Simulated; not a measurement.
# Mn2Sb: parallel and opposed starts

A self-consistent run ends on one state, which hangs on the start. Several orders of Mn2Sb are therefore started and their energies compared.

Method: LDA; plane-wave spin-polarised DFT, collinear, default PAW files, self-consistent single point.

In doubt: warnings of the run leave room for a lower electronic state (step 2), so energies may not be the lowest and differences between runs may mislead.

## 1. Starting point

Symmetry: P4/nmm, No. 129, tetragonal system. Conventional cell: a = 4.078 Å, b = 4.078 Å, c = 6.557 Å, α = 90.00°, β = 90.00°, γ = 90.00°. Nearest to Mn lie 4 Sb at 2.74 Å and 8 Mn at 2.79 to 2.88 Å. Nearest to Mn lie 4 Mn at 2.79 Å and 5 Sb at 2.83 to 2.88 Å. Nearest to Sb lie 9 Mn at 2.74 to 2.88 Å. Farther neighbours are not listed.

As a file:

```cif
data_structure
_symmetry_space_group_name_H-M 'P 1'
_symmetry_Int_Tables_number 1
_cell_length_a 4.0780
_cell_length_b 4.0780
_cell_length_c 6.5570
_cell_angle_alpha 90.000
_cell_angle_beta 90.000
_cell_angle_gamma 90.000
_cell_volume 109.04
loop_
_atom_site_label
_atom_site_type_symbol
_atom_site_fract_x
_atom_site_fract_y
_atom_site_fract_z
_atom_site_occupancy
Mn1 Mn 0.00000 0.00000 0.00000 1
Mn2 Mn 0.50000 0.50000 0.00000 1
Mn3 Mn 0.50000 0.00000 0.28970 1
Mn4 Mn 0.00000 0.50000 0.71030 1
Sb5 Sb 0.50000 0.00000 0.72070 1
Sb6 Sb 0.00000 0.50000 0.27930 1
```

## 2. Order 1, typed as ferro ++++

The density is converged from the given moments; the state reached depends on that start.

All moments start parallel, the simplest order.

input.yaml

```yaml
crystal:
  lattice:
    - [4.078, 0.0, 0.0]
    - [0.0, 4.078, 0.0]
    - [0.0, 0.0, 6.557]
  atoms:
    - { symbol: Mn, position: [0.0, 0.0, 0.0], spin: 3.5 }
    - { symbol: Mn, position: [0.5, 0.5, 0.0], spin: 3.5 }
    - { symbol: Mn, position: [0.5, 0.0, 0.2897], spin: 3.5 }
    - { symbol: Mn, position: [0.0, 0.5, 0.7103], spin: 3.5 }
    - { symbol: Sb, position: [0.5, 0.0, 0.7207] }
    - { symbol: Sb, position: [0.0, 0.5, 0.2793] }
magnetization:
  spin_polarized: true
kpoints:
  mp_grid: { grid: [12, 12, 8] }
hamiltonian:
  xc: lda
scf:
  occupations: { method: fermi_dirac, width: 0.1 }
checkpoint:
  write: ground.run
  compress: false
  write_wavefunctions: false
  write_every: 100000
```

Run with:

```sh
> dft run input.yaml --threads 4 --pin off --max-ram 8192MiB --backend cpu --events-out ev --progress --plain --runs-dir out
```

Numbers of over 12 decimals in the logs are rounded to 6 here.

What it wrote:

```text
Engine: dft, aarch64-unknown-linux-gnu
Pseudopotentials: kind: paw
Pseudopotential: Mn, paw, valence charge 15, recommended cutoff 420 eV (normal), Mn.paw
Pseudopotential: Sb, paw, valence charge 15, recommended cutoff 420 eV (normal), Sb.paw
Functional definition: SPW92
  exchange = slater_x
  correlation = pw_c
Crystal: 6 atoms, lattice volume = 109.043 Å³
Basis set: ecut = 420 eV, 2117 PW (Γ)
Bands: 63, of which v1, the nominal top of the filled ones, is band 45 counted from 1 (44 counted from 0)
Symmetry: 16 space group operations
Space group: P4/nmm (ITA 129), of the structure as read, at distance tolerance 4.8e-5 Å
Magnetic group: BNS 129.411 (UNI 1071), of the structure as read, at distance tolerance 4.8e-5 Å
k-points: 140 of 1152
Non-local potential: Mn, projectors of the file, l = 0: 3, l = 1: 2, l = 2: 3, l = 3: 1
Non-local potential: Sb, projectors of the file, l = 0: 2, l = 1: 2, l = 2: 2, l = 3: 2
PAW form: soft (Blöchl's): semilocal exchange-correlation on the pseudo side does not see the compensation charge
PAW frozen core: Mn, regenerated for the run's functional, and the local potential with it (the file was generated under x = pbe(κ = 0.804, μ = 0.219515), c = pbe(β = 0.066725))
PAW frozen core: Sb, regenerated for the run's functional, and the local potential with it (the file was generated under x = pbe(κ = 0.804, μ = 0.219515), c = pbe(β = 0.066725))
PAW one-centre angular grid: Mn, 590 points (default); XC on 64 Gauss nodes
PAW one-centre angular grid: Sb, 590 points (default); XC on 64 Gauss nodes
Initial density: superposition of atomic densities (chi_scale 0.1, normalization cell)
Starting moments: Σ|m| = 14 μB on 4 of 6 sites
Initial wavefunctions: pseudopotential atomic-orbital guess
Functional: x = slater, c = lda
SCF iter   1: F=—  HF=-28032.750121 eV  |F-HF|=—  |Δ(HF+E_count)|=         —  Δρ=6.27e-2 (↑6.27e-2 ↓4.96e-2)  dr2=3.43e0  dr2_m=2.93e0  M=11.464 μB ∫|m|=11.903 μB  β_m=0.30  ethr=3.10e-3  ⟨swp⟩=6.1  Hψ=65828  notcnv=0  defer=200
Mixer restart at iter 1: flushing history
preconditioner: auto → Kerker (q_TF=auto, 2.642 Å⁻¹)  [metal: Δε(μ)=0.000 eV  Ē_g=6.854 eV  σ=0.100 eV  W_gap=0.00  n_scr=36 (ndim 8)  ℏωp=21.9 eV  f_vac=0.000  D(μ)=6.22/eV (n_scr^D=50)]
spin=Collinear: Kerker preconditioning applied to the charge; magnetization (m = ρ↑ − ρ↓) channel mixes plain (no charge-response kernel on spin).
SCF iter   2: F=—  HF=-28032.786147 eV  |F-HF|=—  |Δ(HF+E_count)|=   3.60e-2  Δρ=3.39e-2 (↑2.74e-2 ↓3.39e-2)  dr2=3.25e0  dr2_m=8.12e-1  M=11.931 μB ∫|m|=12.419 μB  β_m=0.46  ethr=3.10e-3  ⟨swp⟩=2.0  Hψ=23764  notcnv=0  defer=796
SCF iter   3: F=—  HF=-28034.282576 eV  |F-HF|=—  |Δ(HF+E_count)|=    1.50e0  Δρ=1.89e-2 (↑1.52e-2 ↓1.89e-2)  dr2=2.03e0  dr2_m=2.17e-1  M=11.762 μB ∫|m|=12.309 μB  β_m=0.68  ethr=3.10e-3  ⟨swp⟩=2.3  Hψ=21373  notcnv=0  defer=818
SCF iter   4: F=—  HF=-28034.229615 eV  |F-HF|=—  |Δ(HF+E_count)|=   5.30e-2  Δρ=1.02e-2 (↑1.02e-2 ↓5.14e-3)  dr2=3.07e-1  dr2_m=4.51e-2  M=11.588 μB ∫|m|=12.171 μB  β_m=0.80  ethr=2.26e-3  ⟨swp⟩=2.9  Hψ=27200  notcnv=0  defer=850
SCF iter   5: F=—  HF=-28034.313597 eV  |F-HF|=—  |Δ(HF+E_count)|=   8.40e-2  Δρ=8.29e-3 (↑8.29e-3 ↓6.58e-3)  dr2=1.85e-1  dr2_m=8.06e-3  M=11.705 μB ∫|m|=12.251 μB  β_m=0.67  ethr=3.41e-4  ⟨swp⟩=2.1  Hψ=33156  notcnv=0  defer=850
SCF iter   6: F=—  HF=-28034.320368 eV  |F-HF|=—  |Δ(HF+E_count)|=         —  Δρ=4.16e-3 (↑3.16e-3 ↓4.16e-3)  dr2=1.93e-2  dr2_m=1.12e-2  M=11.778 μB ∫|m|=12.323 μB  β_m=0.67  ethr=2.06e-4  ⟨swp⟩=2.1  Hψ=27606  notcnv=0  defer=855
Mixer restart at iter 6: flushing history
SCF iter   7: F=—  HF=-28034.321966 eV  |F-HF|=—  |Δ(HF+E_count)|=   1.60e-3  Δρ=3.05e-3 (↑1.70e-3 ↓3.05e-3)  dr2=9.87e-3  dr2_m=4.75e-3  M=11.828 μB ∫|m|=12.373 μB  β_m=0.84  ethr=2.14e-5  ⟨swp⟩=2.0  Hψ=22891  notcnv=0  defer=847
SCF iter   8: F=—  HF=-28034.324846 eV  |F-HF|=—  |Δ(HF+E_count)|=   2.88e-3  Δρ=4.25e-3 (↑4.25e-3 ↓1.30e-3)  dr2=1.34e-2  dr2_m=5.45e-3  M=11.918 μB ∫|m|=12.464 μB  β_m=0.74  ethr=1.10e-5  ⟨swp⟩=2.0  Hψ=32448  notcnv=0  defer=850
SCF iter   9: F=—  HF=-28034.321495 eV  |F-HF|=—  |Δ(HF+E_count)|=   3.35e-3  Δρ=7.66e-4 (↑3.01e-4 ↓7.66e-4)  dr2=7.73e-4  dr2_m=1.76e-4  M=11.929 μB ∫|m|=12.476 μB  β_m=0.77  ethr=1.10e-5  ⟨swp⟩=2.0  Hψ=29444  notcnv=0  defer=847
SCF iter  10: F=—  HF=-28034.322106 eV  |F-HF|=—  |Δ(HF+E_count)|=   6.11e-4  Δρ=4.80e-4 (↑4.80e-4 ↓2.10e-4)  dr2=4.16e-4  dr2_m=4.92e-5  M=11.915 μB ∫|m|=12.463 μB  β_m=0.81  ethr=8.59e-7  ⟨swp⟩=2.0  Hψ=21984  notcnv=0  defer=847
SCF iter  11: F=—  HF=-28034.322119 eV  |F-HF|=—  |Δ(HF+E_count)|=   1.34e-5  Δρ=1.34e-4 (↑9.23e-5 ↓1.34e-4)  dr2=1.22e-4  dr2_m=2.49e-6  M=11.907 μB ∫|m|=12.454 μB  β_m=0.90  ethr=4.62e-7  ⟨swp⟩=2.0  Hψ=21113  notcnv=0  defer=847
SCF iter  12: F=—  HF=-28034.322107 eV  |F-HF|=—  |Δ(HF+E_count)|=   1.28e-5  Δρ=5.44e-5 (↑3.57e-5 ↓5.44e-5)  dr2=6.27e-6  dr2_m=5.79e-7  M=11.908 μB ∫|m|=12.456 μB  β_m=0.95  ethr=1.36e-7  ⟨swp⟩=1.9  Hψ=20527  notcnv=0  defer=847
SCF iter  13: F=—  HF=-28034.322107 eV  |F-HF|=—  |Δ(HF+E_count)|=   5.40e-7  Δρ=2.26e-5 (↑2.26e-5 ↓1.66e-5)  dr2=6.55e-7  dr2_m=3.03e-7  M=11.907 μB ∫|m|=12.455 μB  β_m=0.98  ethr=6.97e-9  ⟨swp⟩=2.2  Hψ=27329  notcnv=0  defer=847
SCF iter  14: F=—  HF=-28034.322107 eV  |F-HF|=—  |Δ(HF+E_count)|=   1.24e-7  Δρ=1.22e-5 (↑1.22e-5 ↓9.93e-6)  dr2=3.72e-7  dr2_m=3.34e-8  M=11.907 μB ∫|m|=12.455 μB  β_m=0.99  ethr=7.28e-10  ⟨swp⟩=2.3  Hψ=24484  notcnv=0  defer=847
SCF iter  15: F=—  HF=-28034.322107 eV  |F-HF|=—  |Δ(HF+E_count)|=   2.41e-8  Δρ=4.33e-6 (↑2.18e-6 ↓4.33e-6)  dr2=4.84e-8  dr2_m=1.66e-9  M=11.907 μB ∫|m|=12.455 μB  β_m=0.96  ethr=4.14e-10  ⟨swp⟩=2.7  Hψ=26847  notcnv=0  defer=847
SCF iter  16: F=-28034.322107 eV  HF=-28034.322107 eV  |F-HF|=4.11e-10  |Δ(HF+E_count)|=   6.50e-9  Δρ=5.78e-7 (↑4.39e-7 ↓5.78e-7)  dr2=5.54e-10  dr2_m=1.44e-10  M=11.907 μB ∫|m|=12.455 μB  ethr=5.37e-11  ⟨swp⟩=1.2  Hψ=46537  notcnv=0
SCF 1 converged in 16 iterations: F = -28034.322107 eV  dr2 = 5.54e-10
  greatest PAW one-centre occupation: 1.003 electrons in one spin orbital (limit 2), on the Mn atom at site 3 (counted from 0), in its partial waves of l = 1
WARN: an SCF from antiferromagnetic starting moments (-3.50, -3.50, 3.50, 3.50, 0.00, 0.00 Bohr magnetons, atom by atom) was not made, by what the run has read of turns of its moments that order reads lower: the deck asks for what bars it, or types moments that do (magnetization.spin_polarized, in the input reference, names some of the keys), or the run goes by scf.lower_state_search: light, the default, which as a rule tries one only behind a close that has lost an order of both signs, or on which an open d or half-filled 4f shell of a PAW file has lost a moment that was set nearer to Hund's than to what is left; [rest of the remark cut]
SCF converged after 16 iterations
Magnetization: 11.9072 μB (50.9536 up, 39.0464 down)
Absolute magnetization: 12.4605 μB (∫|ρ↑−ρ↓|, with the PAW one-centre terms)
Spin contamination: 0.2348 ħ² per cell (⟨S²⟩ above its minimum at these occupations)
Per-site moments (μB) at R_I (Å): [(2.432620, 1.130539), (2.432620, 1.130539), (3.453873, 1.149526), (3.453873, 1.149526), (-0.079954, 1.130539), (-0.079954, 1.130539)]
Free energy (F): -28034.322107 eV
Harris-Foulkes:  -28034.322107 eV  (|F-HF|=4.11e-10)
Internal energy: -28034.098515 eV  (E = F + TS)
E sigma→0 (E₀):  -28034.210311 eV
Entropy (-TS):   -0.223592 eV (-37.265 meV/atom)
Fermi energy:    13.293696 eV
--- Per-component energies (eV) ---
  E_band       = -1260.133975
  E_kinetic    = 1634.603760
  E_local      = -11532.629888  (includes V_loc(G=0)·N_el)
  E_nonlocal   = 1739.031586
  E_hartree    = 4942.260223
  E_xc         = -722.493548
  E_vxc        = -769.730197  (∫ρ·V_xc dr)
  E_paw        = -13841.133483  (= ΣΔE_a)
  E_vpaw       = -2215.932414  (= ΣTr[D̂ρ^β])
  E_aug_tail   = -0.000044  (compensation charges beyond the density's cutoff)
  E_ewald      = -10256.390580
  E_core_change = 2.653459  (= ΣΔE_core)
  E_smearing   = -0.223592  (= −TS)
  E_closure    = -0.000000  (closes the sum)
  Σ components = -28034.322107   (vs F -28034.322107, Δ=0.00e0)
```

Run time: 57 s. Hardware: 4 threads of Arm Neoverse V1, shared host; peak memory 1.4 GiB.

The column dr2 measures how far the density is from self-consistency, as an energy; F and HF (Harris–Foulkes) agree once it is small.

Site moment by atom:

```
atom  site moment (μB)
 Mn1              2.43
 Mn2              2.43
 Mn3              3.45
 Mn4              3.45
 Sb5             -0.08
 Sb6             -0.08
```

The run ends ferromagnetic, with moments up to 3.45 μB.

## 3. Start 2: antiferro ++−−

Now an order with opposed moments, at the same cutoff and smearing.

input.yaml, the sections that differ from step 2:

```yaml
crystal:
  lattice:
    - [4.078, 0.0, 0.0]
    - [0.0, 4.078, 0.0]
    - [0.0, 0.0, 6.557]
  atoms:
    - { symbol: Mn, position: [0.0, 0.0, 0.0], spin: 3.5 }
    - { symbol: Mn, position: [0.5, 0.5, 0.0], spin: 3.5 }
    - { symbol: Mn, position: [0.5, 0.0, 0.2897], spin: -3.5 }
    - { symbol: Mn, position: [0.0, 0.5, 0.7103], spin: -3.5 }
    - { symbol: Sb, position: [0.5, 0.0, 0.7207] }
    - { symbol: Sb, position: [0.0, 0.5, 0.2793] }
output:
  write_density: true
  write_potential: true
  elf: true
  volumetric_format: npy
# magnetization, kpoints, hamiltonian, scf, checkpoint: as in step 2
```

What it wrote:

```text
[...]
Crystal: 6 atoms, lattice volume = 109.043 Å³
Basis set: ecut = 420 eV, 2117 PW (Γ)
Bands: 63, of which v1, the nominal top of the filled ones, is band 45 counted from 1 (44 counted from 0)
Symmetry: 16 space group operations
[...]
k-points: 140 of 1152
[...]
Starting moments: Σ|m| = 14 μB on 4 of 6 sites
Starting magnetic order: compensated ferrimagnet; no operation exchanges its spin sublattices
[...]
SCF iter   1: F=—  HF=-28033.542411 eV  |F-HF|=—  |Δ(HF+E_count)|=         —  Δρ=6.97e-2 (↑6.97e-2 ↓5.07e-2)  dr2=3.01e0  dr2_m=3.42e0  M=-3.133 μB ∫|m|=12.051 μB  β_m=0.30  ethr=3.10e-3  ⟨swp⟩=5.5  Hψ=65946  notcnv=0  defer=318
[...]
SCF iter  15: F=-28034.664412 eV  HF=-28034.664412 eV  |F-HF|=8.46e-9  |Δ(HF+E_count)|=   2.36e-9  Δρ=1.43e-6 (↑1.43e-6 ↓1.14e-6)  dr2=8.56e-9  dr2_m=4.27e-11  M=-2.583 μB ∫|m|=12.675 μB  ethr=5.78e-12  ⟨swp⟩=8.0  Hψ=69017  notcnv=0
SCF 1 converged in 15 iterations: F = -28034.664412 eV  dr2 = 8.56e-9
[...]
SCF converged after 15 iterations
Magnetization: -2.5832 μB (43.7084 up, 46.2916 down)
Absolute magnetization: 12.6823 μB (∫|ρ↑−ρ↓|, with the PAW one-centre terms)
[...]
Per-site moments (μB) at R_I (Å): [(2.409213, 1.130539), (2.409213, 1.130539), (-3.586597, 1.149526), (-3.586597, 1.149526), (-0.017412, 1.130539), (-0.017412, 1.130539)]
Free energy (F): -28034.664412 eV
[...]
Internal energy: -28034.490697 eV  (E = F + TS)
E sigma→0 (E₀):  -28034.577555 eV
Entropy (-TS):   -0.173716 eV (-28.953 meV/atom)
Fermi energy:    13.314203 eV
[...]
--- Band table (eV; the first three rows and the last of 280) ---
  k-point 0 ↑: bands = [... 41 lower, 13.1285, 13.3442, 13.5081, 13.5081, 13.6931, 13.8772, 13.9260, 13.9270, ... 14 higher]
  k-point 1 ↑: bands = [... 41 lower, 13.0486, 13.3442, 13.4105, 13.4105, 13.7535, 13.8612, 13.9917, 13.9919, ... 14 higher]
  k-point 2 ↑: bands = [... 41 lower, 12.8953, 13.1901, 13.1901, 13.3442, 13.8057, 13.8604, 14.0468, 14.1704, ... 14 higher]
  k-point 139 ↓: bands = [... 41 lower, 11.4270, 11.6066, 11.6066, 12.0875, 12.0875, 12.7597, 12.7597, 14.0496, ... 14 higher]
```

Elapsed: 62 s, on 4 threads; peak memory 1.4 GiB; 4 min of CPU time.

Site moment by atom:

```csv
atom,site moment (μB)
Mn1,2.41
Mn2,2.41
Mn3,-3.59
Mn4,-3.59
Sb5,-0.02
Sb6,-0.02
```

The run ends ferrimagnetic, with moments up to 3.59 μB, 57.1 meV an atom below the first run in free energy.

Spin density in the ac plane at fractional y = 0.000, with atoms of Mn and Sb within 0.2 Å of it.

Values in e/Å³, 22 rows by 14 columns, each cell a mean:
```
 3.1  1.9  0.5  0.1  0.0  0.0  0.0  0.0  0.0  0.0  0.1  0.2  0.9  2.3
 1.1  0.7  0.2  0.1  0.0  0.0  0.0  0.0  0.0  0.0  0.0  0.1  0.4  0.8
 0.2  0.2  0.1  0.0  0.0  0.0  0.0  0.0  0.0  0.0  0.0  0.0  0.1  0.2
 0.1  0.1  0.0  0.0  0.0  0.0  0.0  0.0  0.0  0.0  0.0  0.0  0.0  0.1
 0.0  0.0  0.0  0.0  0.0  0.0  0.0  0.0  0.0  0.0  0.0  0.0  0.0  0.0
 0.0  0.0  0.0  0.0  0.0  0.0  0.0  0.0  0.0  0.0  0.0  0.0  0.0  0.0
 0.0  0.0  0.0  0.0  0.0  0.0  0.0  0.0  0.0  0.0  0.0  0.0  0.0  0.0
 0.0  0.0  0.0  0.0  0.0  0.0  0.0  0.0  0.0  0.0  0.0  0.0  0.0  0.0
 0.0  0.0  0.0  0.0  0.0  0.0  0.0  0.0  0.0  0.0  0.0  0.0  0.0  0.0
 0.0  0.0  0.0  0.0  0.0  0.0  0.0  0.0  0.0  0.0  0.0  0.0  0.0  0.0
 0.0  0.0  0.0  0.0  0.0  0.0  0.0  0.0  0.0  0.0  0.0  0.0  0.0  0.0
 0.0  0.0  0.0  0.0  0.0  0.0 -0.1 -0.1 -0.1  0.0  0.0  0.0  0.0  0.0
 0.0  0.0  0.0  0.0 -0.1 -0.2 -0.3 -0.4 -0.2 -0.1 -0.1  0.0  0.0  0.0
 0.0  0.0  0.0  0.0 -0.2 -0.4 -1.1 -1.4 -0.8 -0.3 -0.1  0.0  0.0  0.0
 0.0  0.0  0.0 -0.1 -0.3 -1.1 -3.7 -4.9 -2.5 -0.8 -0.2 -0.1  0.0  0.0
 0.0  0.0  0.0 -0.1 -0.4 -1.4 -4.8 -6.4 -3.3 -1.0 -0.2 -0.1  0.0  0.0
 0.0  0.0  0.0 -0.1 -0.2 -0.7 -2.4 -3.1 -1.6 -0.6 -0.1  0.0  0.0  0.0
 0.0  0.0  0.0  0.0 -0.1 -0.3 -0.7 -0.9 -0.5 -0.2 -0.1  0.0  0.0  0.0
 0.2  0.1  0.1  0.0  0.0 -0.1 -0.2 -0.2 -0.1 -0.1  0.0  0.0  0.1  0.1
 0.5  0.4  0.2  0.1  0.0  0.0 -0.1 -0.1  0.0  0.0  0.0  0.1  0.2  0.4
 2.5  1.5  0.4  0.1  0.0  0.0  0.0  0.0  0.0  0.0  0.1  0.2  0.8  1.8
 4.3  2.5  0.7  0.2  0.0  0.0  0.0  0.0  0.0  0.0  0.1  0.3  1.2  3.1
```
Columns run along a (4.1 Å), rows up along c (6.6 Å). Atoms in or near the plane, at fractional coordinates: Mn at (0.00, 0.00), Mn at (0.50, 0.29), Sb at (0.50, 0.72).

Valence density in the ac plane at fractional y = 0.000, with atoms of Mn and Sb within 0.2 Å of it. It is the smooth field of the valence electrons, not physical close to the nuclei.

Ten steps, logarithmic in the rise over the least value, from '_' (0 e/Å³) to '@' (25 e/Å³), each cell a mean:
```
@@%%==::..________....::**%%
**++--................::==**
--::......::::::::......::::
........::--====--::........
____....--++####**==::....__
____....--**%%@@%%++::..____
____....--++%%@@##++::..____
______..::==****++--::..____
________..::------::..______
________....::::....________
__________..........________
__________........__________
________....----::..________
________..--****++--..______
______..--**%%@@%%++::______
______..--**@@@@%%++::..____
______..::++##%%##==....____
..........--++++==::........
::::..........::..........::
++==::..................--==
%%##==::..__________..::++%%
@@%%++::..__________..--##@@
```
Columns run along a (4.1 Å), rows up along c (6.6 Å). Atoms in or near the plane, at fractional coordinates: Mn at (0.00, 0.00), Mn at (0.50, 0.29), Sb at (0.50, 0.72).

ELF in the ac plane at fractional y = 0.000, with atoms of Mn and Sb within 0.2 Å of it. It is the smooth field of the valence electrons, not physical close to the nuclei.

Values, 22 rows by 14 columns, each cell a mean:
```
0.82 0.71 0.37 0.16 0.20 0.30 0.34 0.34 0.33 0.28 0.15 0.19 0.52 0.75
0.59 0.48 0.23 0.16 0.30 0.40 0.40 0.39 0.40 0.38 0.23 0.16 0.32 0.52
0.22 0.19 0.18 0.30 0.42 0.38 0.33 0.32 0.35 0.40 0.39 0.25 0.16 0.20
0.16 0.18 0.30 0.42 0.38 0.32 0.24 0.21 0.27 0.33 0.42 0.40 0.24 0.17
0.23 0.29 0.43 0.43 0.32 0.19 0.04 0.02 0.08 0.23 0.37 0.45 0.38 0.27
0.24 0.31 0.45 0.41 0.30 0.11 0.00 0.00 0.02 0.16 0.35 0.44 0.41 0.28
0.19 0.27 0.43 0.42 0.32 0.14 0.01 0.00 0.04 0.19 0.37 0.44 0.38 0.24
0.14 0.22 0.41 0.45 0.37 0.26 0.10 0.07 0.15 0.30 0.40 0.46 0.33 0.19
0.09 0.14 0.33 0.48 0.46 0.41 0.35 0.34 0.38 0.42 0.49 0.45 0.24 0.12
0.06 0.10 0.24 0.41 0.54 0.54 0.50 0.50 0.52 0.54 0.51 0.37 0.17 0.08
0.05 0.07 0.14 0.26 0.40 0.48 0.51 0.51 0.50 0.46 0.35 0.23 0.10 0.06
0.05 0.07 0.11 0.17 0.23 0.24 0.23 0.23 0.23 0.24 0.21 0.15 0.09 0.06
0.08 0.09 0.12 0.13 0.13 0.17 0.25 0.27 0.22 0.16 0.13 0.13 0.10 0.09
0.11 0.12 0.13 0.12 0.17 0.32 0.53 0.58 0.46 0.27 0.13 0.13 0.13 0.12
0.17 0.18 0.17 0.13 0.25 0.53 0.79 0.84 0.72 0.46 0.17 0.14 0.18 0.18
0.22 0.23 0.20 0.15 0.27 0.57 0.84 0.89 0.76 0.49 0.18 0.16 0.22 0.22
0.23 0.26 0.27 0.20 0.22 0.44 0.70 0.75 0.62 0.37 0.18 0.23 0.28 0.25
0.18 0.22 0.30 0.29 0.20 0.26 0.42 0.46 0.36 0.23 0.22 0.30 0.27 0.20
0.18 0.17 0.21 0.31 0.29 0.19 0.16 0.16 0.17 0.21 0.32 0.28 0.19 0.18
0.43 0.35 0.21 0.22 0.30 0.27 0.19 0.17 0.22 0.29 0.28 0.20 0.25 0.38
0.78 0.66 0.35 0.18 0.21 0.27 0.26 0.25 0.27 0.26 0.18 0.20 0.48 0.71
0.88 0.78 0.44 0.18 0.17 0.24 0.27 0.27 0.27 0.23 0.15 0.23 0.60 0.82
```
Columns run along a (4.1 Å), rows up along c (6.6 Å). Atoms in or near the plane, at fractional coordinates: Mn at (0.00, 0.00), Mn at (0.50, 0.29), Sb at (0.50, 0.72).

[end of part 1 of 2]

[Logs and program files are shortened in this print: banners, set-up blocks, solver, clock and traceback lines can be left out without a mark of their own.]

[Logs are printed without paths, hosts, clocks, repeated set-up lines and the standing remarks that a program may print on its own settings, such as how far it seeks lower states.]

[Hosts, paths, dates, database ids (printed as entryN), source tags and the programs' standing remarks are cut or masked in the printed files.]

[Where a cell is said to come from a database of computed structures, the database is the Materials Project.]
